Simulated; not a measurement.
# Li2Se (Fm-3m): converging a phonon calculation

Aim: how dense must the meshes and how high the cutoff be for the phonons of Li2Se (Fm-3m)?

Main program and level: unnamed code; DFT LDA, scalar-relativistic, plane waves, PAW.

### Step 1. The starting structure

The structure is cubic, space group Fm-3m (No. 225). The conventional cell has a = 5.847 Å, b = 5.847 Å, c = 5.847 Å, α = 90.00°, β = 90.00°, γ = 90.00°. Li has 4 Se at 2.53 Å nearest. Nearest to Se lie 8 Li at 2.53 Å. Farther neighbours and most contacts between anions are not listed.

### Step 2. Relaxing to small forces for the phonons

Phonons need a cell at rest on their own settings, so the relaxation is repeated with tight tolerances on forces and stress on the k mesh and occupations of the first response run.

Input file input.yaml:

```yaml
crystal:
  lattice:
    - [0.0, 2.9236344406, 2.9236344406]
    - [2.9236344406, 0.0, 2.9236344406]
    - [2.9236344406, 2.9236344406, 0.0]
  atoms:
    - { symbol: Li, position: [0.25, 0.25, 0.25] }
    - { symbol: Li, position: [0.75, 0.75, 0.75] }
    - { symbol: Se, position: [0.0, 0.0, 0.0] }
kpoints:
  mp_grid: { grid: [8, 8, 8] }
hamiltonian:
  xc: lda
scf:
  occupations: { method: fixed }
output:
  forces: true
  stress: true
  eigenvalues: true
relax:
  adjacent_minimum: "off"
  f_tol: 0.001
  max_steps: 60
  cell: { stress_tol: 0.01 }
```

Command:

```console
dft run input.yaml --threads 4 --pin off --max-ram 7168MiB --backend cpu --events-out ev --progress --plain --runs-dir out
```

Numbers of over 12 decimals in the logs are rounded to 6 here.

Output:

```text
Engine: dft, aarch64-unknown-linux-gnu
Pseudopotentials: kind: paw
Pseudopotential: Li, paw, valence charge 3, recommended cutoff 420 eV (normal), Li.paw
Pseudopotential: Se, paw, valence charge 16, recommended cutoff 420 eV (normal), Se.paw
Functional definition: SPW92
  exchange = slater_x
  correlation = pw_c
Crystal: 3 atoms, lattice volume = 49.980 Å³
Basis set: ecut = 420 eV, 941 PW (Γ)
[...]
F+E_penalty+E_count = -5790.46509649 eV   max|allowed force component| = 8.095e-17 eV/Å   (the final SCF, on the basis selected at the relaxed cell)
  cell:  # Å, volume = 50.0227 Å³
    - [0, 2.924460, 2.924460]
    - [2.924460, 0, 2.924460]
    - [2.924460, 2.924460, 0]
  atoms:
    - { symbol: Li, position: [0.25, 0.25, 0.25] }
    - { symbol: Li, position: [0.750000, 0.750000, 0.750000] }
    - { symbol: Se, position: [0, 0, 0] }
[key lines of the parts left out:]
SCF converged after 4 iterations
Free energy (F): -5790.465096 eV
Fermi energy:    3.835072 eV
P = ⅓ Tr σ = 0.0091 GPa (0.091 kbar)
```

Run time: 1.2 s. Hardware: 4 threads of Arm Neoverse V2, shared host; peak memory 0.32 GiB.

Little changed from the start: no atom moved by 0.005 Å and no cell edge by 0.1 %.

Numbers from this step:

| Item | Value |
| --- | --- |
| pressure | 0.009058 GPa |
| gap on the k-mesh | 2.743 eV |
| volume per atom | 16.67 Å³ |
| direct gap on mesh | 3.532 eV |

The forces vanish by symmetry and the pressure is 0.009 GPa, within the tolerances set. The cell now holds 16.67 Å³/atom.

### Step 3. The dispersion

Stability and thermal properties need the whole zone. Linear response on a 4×4×4 q mesh gives force constants as far as a supercell of that size would, and the tensors from the zone-centre run are typed in so that the long-range dipole term is interpolated apart.

Input file input.yaml:

```yaml
crystal:
  lattice:
    - [0.0, 2.9244602819, 2.9244602819]
    - [2.9244602819, 0.0, 2.9244602819]
    - [2.9244602819, 2.9244602819, 0.0]
  atoms:
    - { symbol: Li, position: [0.25, 0.25, 0.25] }
    - { symbol: Li, position: [0.75, 0.75, 0.75] }
    - { symbol: Se, position: [0.0, 0.0, 0.0] }
kpoints:
  mp_grid: { grid: [8, 8, 8] }
hamiltonian:
  xc: lda
scf:
  occupations: { method: fixed }
output:
  eigenvalues: true
phonons:
  method: dfpt
  qmesh: [4, 4, 4]
  temperatures: { t_max: 1000, t_step: 50 }
  qpath:
    path:
      - [[0.0, 0.0, 0.0], [0.5, 0.0, 0.5], [0.625, 0.25, 0.625]]
      - [[0.375, 0.375, 0.75], [0.0, 0.0, 0.0], [0.5, 0.5, 0.5], [0.5, 0.25, 0.75], [0.5, 0.0, 0.5]]
    npoints: 10
  non_analytic_term:
    high_frequency_dielectric_tensor: [[4.4519, 0.0, 0.0], [0.0, 4.4519, 0.0], [0.0, 0.0, 4.4519]]
    born_effective_charges:
      - { species: Li, tensor: [[0.9208, 0.0, 0.0], [0.0, 0.9208, 0.0], [0.0, 0.0, 0.9208]] }
      - { species: Li, tensor: [[0.9208, 0.0, 0.0], [0.0, 0.9208, 0.0], [0.0, 0.0, 0.9208]] }
      - { species: Se, tensor: [[-1.8416, 0.0, 0.0], [0.0, -1.8416, 0.0], [0.0, 0.0, -1.8416]] }
    source: "zone-centre run at this cell"
```

Output:

```text
Warning: phonons: the dynamical matrix that this run interpolates holds no multipole term above the dipole-dipole one, and a site of this crystal is no centre of inversion, so its interpolated transverse optical and acoustic branches and sound speeds can stay off near Gamma, and the density of states and the thermodynamics with them. What a run solves at a wave vector of phonons.qpoints, Gamma apart, where the deck admits one, is free of this, and under fd what a larger phonons.supercell samples
[...]
Crystal: 3 atoms, lattice volume = 50.023 Å³
Basis set: ecut = 420 eV, 941 PW (Γ), exchange–correlation on 60×60×60 points (8 copies of the dense FFT grid, shifted against one another)
Bands: 15, of which v1, the nominal top of the filled ones, is band 11 counted from 1 (10 counted from 0)
Symmetry: 48 space group operations
k-points: 29 of 512
[...]
SCF iter   1: F=—  HF=-5790.475889 eV  |F-HF|=—  |Δ(HF+E_count)|=         —  Δρ=5.59e-3  dr2=5.29e-3  ethr=1.77e-3  ⟨swp⟩=3.8  Hψ=1896  notcnv=0  defer=26
[...]
SCF iter   8: F=-5790.465097 eV  HF=-5790.465097 eV  |F-HF|=1.82e-12  |Δ(HF+E_count)|=  6.73e-11  Δρ=2.74e-8  dr2=1.55e-13  ethr=1.00e-12  ⟨swp⟩=5.2  Hψ=1776  notcnv=0
SCF 1 converged in 8 iterations: F = -5790.465097 eV  dr2 = 1.55e-13
[...]
NSCF: frozen V_eff on 29 k-points
[...]
DFPT response loops at q = (0, 0, 0) (fractional): preconditioner auto → none (the input reference at scf.mixing.eps_inf says where Resta's filter doesn't serve); β = 0.50; Broyden in place of MSR1
[...]
SCF converged after 8 iterations
Free energy (F): -5790.465097 eV
[...]
Internal energy: -5790.465097 eV  (E = F + TS)
E sigma→0 (E₀):  -5790.465097 eV
Fermi energy:    3.835072 eV
[...]
--- Band table (eV; the first three rows and the last of 29) ---
  k-point 0: bands = [... 7 lower, -7.8334, 3.8351, 3.8351, 3.8351, 7.3670, 9.3475, 9.3475, 9.3475]
  k-point 1: bands = [... 7 lower, -7.7790, 3.1075, 3.7276, 3.7276, 7.8643, 9.5975, 9.5975, 9.7983]
  k-point 2: bands = [... 7 lower, -7.6398, 1.8887, 3.5003, 3.5003, 8.4971, 9.9302, 9.9302, 10.8505]
  k-point 28: bands = [... 7 lower, -7.2873, 1.7434, 1.7434, 1.8191, 8.9707, 10.2541, 12.0918, 12.0918]
--- Phonons (Γ-DFPT): 2 representative perturbations + reference (Σ response iterations 6) ---
  ASR residual: 2.336e-5 → 0.000e0 eV/Å²; symmetrization residual: 4.959e-9 eV/Å²
  ASR residual per site (eV/Å²): 3.90e-6 3.90e-6 2.34e-5
  Γ frequencies (cm⁻¹): 0.00 0.00 0.00 302.21 302.21 302.21 364.38 364.38 364.38
--- Phonons (arbitrary-q DFPT): 8 irreducible q on the 4×4×4 mesh ---
  q = [0.0000, 0.0000, 0.0000] (star 1, of the zone-centre solve; hermiticity 2.50e-9, symmetrization 1.83e-11): -0.00 -0.00 -0.00 302.21 302.21 302.21 364.38 364.38 364.38
  q = [0.0000, 0.0000, 0.2500] (star 8, 2 solved perturbations on 288 of 512 k-point pairs; hermiticity 9.06e-8, symmetrization 1.05e-11): 63.63 63.63 112.58 311.84 311.84 336.35 351.17 351.17 406.66
[...]
q = [0.0000, 0.2500, 0.2500] (star 6, 4 solved perturbations in 528 linear systems a pass and spin channel, the states on 164 of 512 k-point pairs; hermiticity 8.96e-8, symmetrization 6.42e-13): 81.38 81.38 116.93 285.79 285.79 317.14 366.07 366.07 431.45
[...]
sum rule: each row above includes the acoustic sum rule's correction from the zone centre's row sums; it moved no ω² by more than (0.39 cm⁻¹)²
  mesh force constants: q→R imaginary residual 2.14e-18; ASR residual 2.336e-5 → 0.000e0 eV/Å²; symmetrization residual 2.665e-15 eV/Å²
  interpolated dispersion: 63 rows × 9 modes
  density of states and harmonic sums: on the 20×20×20 q-mesh, interpolated from the force constants of a 4×4×4 supercell (with the dipole–dipole term of supplied tensors)
  largest difference from the sums on the solved wave vectors: F 1.21e-2 eV, S 1.61e-5 and C_V 3.99e-6 eV/K
  zero-point energy: 0.146714 eV/cell   skipped modes (ω ≤ 0): 3   left out of the sums: 4.17e-5 of the cell's modes: C_V's classical limit lies that fraction below 3 k_B per atom; for a crystal, a wire or a layer, F and S can be off by more, and a phonons.interpolated_qmesh denser along its periods is the remedy for the sampling
```

Wall time 78 s (4 threads); peak memory 1.1 GiB.

Reading the cycles: dr2 is the Hartree energy of the density residual (eV), the measure of convergence; HF is the Harris–Foulkes estimate of the energy, which meets the free energy F at convergence.

Numbers from this step:

```yaml
sum_rule_residual_before_enforcement: 2.34e-5 eV/Å²
lowest_frequency_on_the_path: 0 cm⁻¹
point_group: m-3m
highest_frequency_on_the_path_or_at_a_solved_wavevector: 474.7 cm⁻¹
mean_frequency: 263 cm⁻¹
debye_temperature_second_moment: 534 K
logarithmic_mean_frequency: 229.5 cm⁻¹
highest_optical_mode_at_the_zone_centre_no_lo_to_term: 364.4 cm⁻¹
lowest_optical_zone_centre_mode: 302.2 cm⁻¹
lowest_mode_on_the_q_mesh_acoustic_modes_at_gamma_apart: 63.63 cm⁻¹
zero_point_energy_per_atom: 48.9 meV
heat_capacity_at_300_k: 21.49 J/(mol atoms K)
vibrational_entropy_at_300_k: 24.40 J/(mol atoms K)
edges_of_the_widest_gap_between_branches_on_path_and_mesh: 155.4, 257.1 cm⁻¹
```

Frequencies (cm⁻¹) solved at each irreducible wavevector; negative means imaginary. Frequencies by wavevector, by row:

```csv
q in reciprocal lattice units,star,mode 1,mode 2,mode 3,mode 4,mode 5,mode 6,mode 7,mode 8,mode 9
0 0 0,1,0,0,0,302.2,302.2,302.2,364.4,364.4,364.4
0 0 0.25,8,63.6,63.6,112.6,311.8,311.8,336.4,351.2,351.2,406.7
0 0 -0.5,4,85.2,85.2,155.4,327.2,330.3,330.3,331.1,331.1,403.7
0 0.25 0.25,6,81.4,81.4,116.9,285.8,285.8,317.1,366.1,366.1,431.4
0 0.25 -0.5,24,103.3,117.5,146.2,280.8,286.1,292.2,361.7,364.9,434
0 0.25 -0.25,12,92.5,110.3,138.7,276.3,313.3,324.7,344.4,355.6,417.1
0 -0.5 -0.5,3,117.7,117.7,153.7,261,265.9,265.9,369.8,369.8,474.7
0.25 -0.5 -0.25,6,126.3,135.4,135.4,257.1,269.8,323.1,323.1,393.9,431.4
```

Interpolated from a 4×4×4 q mesh, with the LO-TO term (at Γ the limit along the path; where Γ stands inside the path, tables give the limit on arrival). Phonon branches along the path, in cm⁻¹:

```csv
point,branch 1,branch 2,branch 3,branch 4,branch 5,branch 6,branch 7,branch 8,branch 9
Γ,0,0,0,302,302,364,364,364,394
halfway,81,81,117,286,286,317,366,366,431
X,118,118,154,261,266,266,370,370,475
halfway,116,124,150,261,270,272,368,369,466
U,111,136,141,263,281,286,363,366,446
jump to K,111,136,141,263,281,286,363,366,446
halfway,77,88,122,283,331,332,346,354,408
Γ,0,0,0,302,302,364,364,364,394
halfway,64,64,113,312,312,336,351,351,407
L,85,85,155,327,330,330,331,331,404
halfway,102,114,150,283,288,326,330,375,420
W,126,135,135,257,270,323,323,394,431
halfway,122,123,148,259,268,284,357,378,457
X,118,118,154,261,266,266,370,370,475
```

The phonon branches as a text plot (rows in cm⁻¹):

```
    465 |        ********                                     ***
    445 |       *        **                                 **
    425 |    ***           ****                       ******
    405 |  **                  ******     ************
    386 |**                          *****             *******
    366 |**********************  **********         ***       ***
    346 |   *               ********      ******  ***       **
    326 |    ***             *****           ***************
    307 |***    *           ***   ************     **      **
    287 |   ******       ***   ******                ***     **
    267 |        **************                        **********
    247 |                                                 *
    227 |
    208 |
    188 |
    168 |
    148 |        **************               ***********   *****
    129 |       *     *******  **            *         ********
    109 |    *** *************** *          *        ****      **
     89 |      **            **** **       *   *******
     69 |   ***                 **  *     * ***
     49 |  **                     **     ***
     30 | **                        **  **
     10 |**                          ****
         Γ           X  U|K            Γ         L        W     X
```

Symmetry leaves 8 wavevectors to solve. The lowest mode among them, the acoustic zeros apart, lies at q = (0, 0, 0.25) and is real, 63.6 cm⁻¹.

### Step 4. Another q mesh, q mesh 2×2×2

The q mesh is changed to 2×2×2, to see how far the force constants must reach.

input.yaml: that of step 3 with these lines changed.

```diff
@@ -19,3 +19,3 @@
   method: dfpt
-  qmesh: [4, 4, 4]
+  qmesh: [2, 2, 2]
   temperatures: { t_max: 1000, t_step: 50 }
```

Output:

```text
[...]
Crystal: 3 atoms, lattice volume = 50.023 Å³
Basis set: ecut = 420 eV, 941 PW (Γ), exchange–correlation on 60×60×60 points (8 copies of the dense FFT grid, shifted against one another)
Bands: 15, of which v1, the nominal top of the filled ones, is band 11 counted from 1 (10 counted from 0)
Symmetry: 48 space group operations
k-points: 29 of 512
[...]
SCF iter   1: F=—  HF=-5790.475889 eV  |F-HF|=—  |Δ(HF+E_count)|=         —  Δρ=5.59e-3  dr2=5.29e-3  ethr=1.77e-3  ⟨swp⟩=3.8  Hψ=1896  notcnv=0  defer=26
[...]
SCF iter   8: F=-5790.465097 eV  HF=-5790.465097 eV  |F-HF|=1.82e-12  |Δ(HF+E_count)|=  6.73e-11  Δρ=2.74e-8  dr2=1.55e-13  ethr=1.00e-12  ⟨swp⟩=5.2  Hψ=1776  notcnv=0
SCF 1 converged in 8 iterations: F = -5790.465097 eV  dr2 = 1.55e-13
[...]
SCF converged after 8 iterations
Free energy (F): -5790.465097 eV
[...]
Internal energy: -5790.465097 eV  (E = F + TS)
E sigma→0 (E₀):  -5790.465097 eV
Fermi energy:    3.835072 eV
[...]
--- Band table (eV; the first three rows and the last of 29) ---
  k-point 0: bands = [... 7 lower, -7.8334, 3.8351, 3.8351, 3.8351, 7.3670, 9.3475, 9.3475, 9.3475]
  k-point 1: bands = [... 7 lower, -7.7790, 3.1075, 3.7276, 3.7276, 7.8643, 9.5975, 9.5975, 9.7983]
  k-point 2: bands = [... 7 lower, -7.6398, 1.8887, 3.5003, 3.5003, 8.4971, 9.9302, 9.9302, 10.8505]
  k-point 28: bands = [... 7 lower, -7.2873, 1.7434, 1.7434, 1.8191, 8.9707, 10.2541, 12.0918, 12.0918]
[...]
ASR residual: 2.336e-5 → 0.000e0 eV/Å²; symmetrization residual: 4.959e-9 eV/Å²
  ASR residual per site (eV/Å²): 3.90e-6 3.90e-6 2.34e-5
  Γ frequencies (cm⁻¹): 0.00 0.00 0.00 302.21 302.21 302.21 364.38 364.38 364.38
--- Phonons (arbitrary-q DFPT): 3 irreducible q on the 2×2×2 mesh ---
[...]
interpolated dispersion: 63 rows × 9 modes
[...]
```

It took 13 s on 4 threads; peak memory 0.59 GiB.

Numbers from this step:

| Quantity | Value |
| --- | --- |
| mean frequency | 263.8 cm⁻¹ |
| Debye temperature (second moment) | 536 K |
| logarithmic mean frequency | 230 cm⁻¹ |
| lowest mode on the q mesh (acoustic modes at Γ apart) | 85.23 cm⁻¹ |
| zero-point energy per atom | 49.06 meV |
| heat capacity at 300 K | 21.46 J/(mol atoms K) |
| vibrational entropy at 300 K | 24.36 J/(mol atoms K) |
| edges of the widest gap between branches, on path and mesh | 155.4, 247.4 cm⁻¹ |

Frequencies (cm⁻¹) solved at each irreducible wavevector; negative means imaginary. Frequencies by wavevector, by row:

```csv
q in reciprocal lattice units,star,mode 1,mode 2,mode 3,mode 4,mode 5,mode 6,mode 7,mode 8,mode 9
0 0 0,1,0,0,0,302.2,302.2,302.2,364.4,364.4,364.4
0 0 -0.5,4,85.2,85.2,155.4,327.2,330.3,330.3,331.1,331.1,403.7
0 -0.5 -0.5,3,117.7,117.7,153.7,261,265.9,265.9,369.8,369.8,474.7
```

Interpolated from a 2×2×2 q mesh, rough between the solved points, with the LO-TO term (at Γ the limit along the path; where Γ stands inside the path, tables give the limit on arrival). Phonon branches along the path, in cm⁻¹:

```csv
point,branch 1,branch 2,branch 3,branch 4,branch 5,branch 6,branch 7,branch 8,branch 9
Γ,0,0,0,302,302,364,364,364,394
halfway,83,83,121,279,279,317,370,370,432
X,118,118,154,261,266,266,370,370,475
halfway,116,122,150,257,269,277,369,372,467
U,111,133,140,255,277,297,367,377,448
jump to K,111,133,140,255,277,297,367,377,448
halfway,77,88,126,274,329,336,352,364,402
Γ,0,0,0,302,302,364,364,364,394
halfway,65,65,116,312,312,344,351,351,399
L,85,85,155,327,330,330,331,331,404
halfway,101,113,148,269,292,327,342,391,415
W,123,133,133,247,278,325,325,415,430
halfway,120,122,146,252,274,285,358,385,460
X,118,118,154,261,266,266,370,370,475
```

The phonon branches as a text plot (rows in cm⁻¹):

```
    465 |        ********                                     ***
    445 |       *        **                                 **
    425 |    ***           **                          *****
    405 |  **                ********     *******************
    386 |**               *****      *****           **      **
    366 |********************  ************        **         ***
    346 |  **                *******      ******  ******    **
    326 |    ***            ********          **************
    307 |***    *         ** **     **********    ****      *
    287 |   **** *     *** **    ****               ******** **
    267 |       *********** *****                     **    *****
    247 |              *****                            *******
    227 |
    208 |
    188 |
    168 |
    148 |        **************               ***********   *****
    129 |      **      ******  **            *         ********
    109 |    **  *************** *          *        ****      **
     89 |   *  **            **** **       *   *******
     69 |    **                 **  *     * ***
     49 |  **                     **     ***
     30 | **                        **  **
     10 |**                          ****
         Γ           X  U|K            Γ         L        W     X
```

The mean frequency is 263.8 cm⁻¹, +0.8 cm⁻¹ against the base run.

On this path the spectrum ends at 475 cm⁻¹ (at X). No branch goes imaginary on this path.

### Step 5. Another q mesh, k-mesh 9×9×9, q mesh 3×3×3

The q mesh is changed to 3×3×3, to see how far the force constants must reach; the k mesh is 9×9×9, against 8×8×8 in the base run, so that the q mesh divides it.

input.yaml: that of step 4 with these lines changed.

```diff
@@ -10,3 +10,3 @@
 kpoints:
-  mp_grid: { grid: [8, 8, 8] }
+  mp_grid: { grid: [9, 9, 9] }
 hamiltonian:
@@ -19,3 +19,3 @@
   method: dfpt
-  qmesh: [2, 2, 2]
+  qmesh: [3, 3, 3]
   temperatures: { t_max: 1000, t_step: 50 }
```

Output:

```text
[...]
Crystal: 3 atoms, lattice volume = 50.023 Å³
Basis set: ecut = 420 eV, 941 PW (Γ), exchange–correlation on 60×60×60 points (8 copies of the dense FFT grid, shifted against one another)
Bands: 15, of which v1, the nominal top of the filled ones, is band 11 counted from 1 (10 counted from 0)
Symmetry: 48 space group operations
k-points: 35 of 729
[...]
k-point 34: bands = [... 7 lower, -7.2976, 1.4788, 1.8444, 2.0930, 8.8380, 10.3171, 11.6866, 12.7681]
[...]
ASR residual: 2.436e-5 → 0.000e0 eV/Å²; symmetrization residual: 5.844e-8 eV/Å²
  ASR residual per site (eV/Å²): 3.35e-6 3.35e-6 2.44e-5
  Γ frequencies (cm⁻¹): 0.00 0.00 0.00 302.22 302.22 302.22 364.38 364.38 364.38
--- Phonons (arbitrary-q DFPT): 4 irreducible q on the 3×3×3 mesh ---
[...]
interpolated dispersion: 63 rows × 9 modes
[...]
[key lines of the parts left out:]
SCF converged after 8 iterations
Free energy (F): -5790.465118 eV
Fermi energy:    3.835044 eV
```

Wall time 46 s (4 threads); peak memory 0.97 GiB; 3 min of CPU time.

Numbers from this step:

| Item | Value |
| --- | --- |
| gap on the k-mesh | 2.832 eV |
| sum-rule residual before enforcement | 2.44e-5 eV/Å² |
| highest frequency on the path or at a solved wavevector | 473.3 cm⁻¹ |
| mean frequency | 262.9 cm⁻¹ |
| Debye temperature (second moment) | 534 K |
| logarithmic mean frequency | 228.9 cm⁻¹ |
| lowest mode on the q mesh (acoustic modes at Γ apart) | 75.86 cm⁻¹ |
| zero-point energy per atom | 48.9 meV |
| heat capacity at 300 K | 21.48 J/(mol atoms K) |
| vibrational entropy at 300 K | 24.46 J/(mol atoms K) |
| edges of the widest gap between branches, on path and mesh | 157.2, 253.1 cm⁻¹ |

The mean frequency is 262.9 cm⁻¹, -0.1 cm⁻¹ against the base run, whose k mesh differs too.

(Continued in part 2 of 3.)

[Logs are printed without paths, hosts, clocks, repeated set-up lines and the standing remarks that a program may print on its own settings, such as how far it seeks lower states.]

[Hosts, paths, dates, database ids (printed as entryN), source tags and the programs' standing remarks are cut or masked in the printed files.]
